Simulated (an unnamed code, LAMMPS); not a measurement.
**What do other settings change for glassy nearly rigid 61SiO2-11SrO-15BaO-13ZnO (mol %) at 1500 K (120 atoms)?**

Density of this cell: 3.38 g/cm³. The cell holds 120 atoms: 28 Si, 5 Sr, 7 Ba, 6 Zn and 74 O. Its edges and angles: a = 12.268 Å, b = 12.268 Å, c = 12.268 Å, α = 90.0°, β = 90.0°, γ = 90.0°. 120 atoms (28 Si, 5 Sr, 7 Ba, 6 Zn, 74 O) placed at random at 3.38 g/cm³, melted at 4000 K for 10 ps at fixed volume with the Morse and Coulomb pair potential with partial charges (Pedone, Malavasi, Menziani, Cormack and Segre, J. Phys. Chem. B 110, 11780 (2006)). Snapshot at the end of a hold of 10 ps at 1500 K and fixed volume.

Geometry: as in the input.

Reference run: Kohn-Sham DFT, PBE, PAW (set soft_2), plane waves (unnamed code), cutoff 420 eV, Γ point, fermi-dirac smearing of 0.129 eV.

| Item | Value |
| --- | --- |
| r.m.s. force component | 2.959 eV/Å |
| pressure | 5.93 GPa |
| gap (highest filled to lowest empty level) | 1.323 eV |
| SCF cycles | 10 |
| time | 43 s on 4 threads of Arm Neoverse V2, shared host |

Variants, in no order:
A. k-mesh 2×2×2
B. cutoff 200 eV
C. charge -1 (smearing 0.025 eV, spin polarised)
D. cutoff 300 eV

**Question.** Rank the variants by how far their forces lie from the reference's, least first.

A, D, C, B.

```
                                         variant  Δ force, r.m.s. (meV/Å)  share of r.m.s. force (%)
                                 A. k-mesh 2×2×2                     1.91                     0.0646
                                D. cutoff 300 eV                     43.3                       1.46
C. charge -1 (smearing 0.025 eV, spin polarised)                      117                       3.97
                                B. cutoff 200 eV                      513                       17.3
```

[Logs are printed without paths, hosts, clocks, repeated set-up lines and the standing remarks that a program may print on its own settings, such as how far it seeks lower states.]

[Hosts, paths, dates, database ids (printed as entryN), source tags and the programs' standing remarks are cut or masked in the printed files.]
